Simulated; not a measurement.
System: MnAu, space group Pm-3m.

```cif
data_structure
_symmetry_space_group_name_H-M 'P 1'
_symmetry_Int_Tables_number 1
_cell_length_a 6.4155
_cell_length_b 4.5365
_cell_length_c 4.5365
_cell_angle_alpha 60.000
_cell_angle_beta 45.000
_cell_angle_gamma 45.000
_cell_volume 66.01
loop_
_atom_site_label
_atom_site_type_symbol
_atom_site_fract_x
_atom_site_fract_y
_atom_site_fract_z
_atom_site_occupancy
Mn1 Mn 0.75000 0.50000 0.50000 1
Mn2 Mn 0.25000 0.50000 0.50000 1
Au3 Au 0.00000 0.00000 0.00000 1
Au4 Au 0.50000 0.00000 0.00000 1
```

Level of theory: PBEsol; plane-wave spin-polarised DFT, collinear, PAW, self-consistent single point; PAW set soft_1. Run with cutoff 420 eV, 6×12×12 k-mesh, Fermi-Dirac occupations, smearing width 0.1 eV, search for lower states off, initial order antiferro q=(1/2,1/2,1/2) +-, supercell matrix ([2, 0, 0], [1, 1, 0], [1, 0, 1]), start orbitals atoms, PAW set soft 1, starting moments 3.5 -3.5 0 0 μB. Functional: PBEsol. The cell is a computed entry of a database, at its computed volume; whether it is the phase that this substance takes at low temperature was not checked, so the results belong to this structure alone. The program's own search for lower states was off in the run that this rests on.

Question: What does the calculation give for the site moment?

Opposed moments of equal size cancel, so the cell has no net moment. Symmetry leaves 2 kinds of site among the 4 atoms, and equivalent atoms carry values of equal size. Of the site moment by atom, the largest in size is 3.90 μB, on Mn1.

Site moment by atom:

| atom | site moment (μB) |
| --- | --- |
| Mn1 | 3.90 |
| Mn2 | -3.90 |
| Au3 | 0.00 |
| Au4 | 0.00 |

Run time: 4.9 s on 4 threads of Arm Neoverse V2, shared host (SCF, PBEsol, spin-polarised, MnAu, 4 atoms, k-mesh 6×12×12, cutoff 420 eV).

[Logs and program files are shortened in this print: banners, set-up blocks, solver, clock and traceback lines can be left out without a mark of their own.]

[Logs are printed without paths, hosts, clocks, repeated set-up lines and the standing remarks that a program may print on its own settings, such as how far it seeks lower states.]

[Hosts, paths, dates, database ids (printed as entryN), source tags and the programs' standing remarks are cut or masked in the printed files.]

[Where a cell is said to come from a database of computed structures, the database is the Materials Project.]
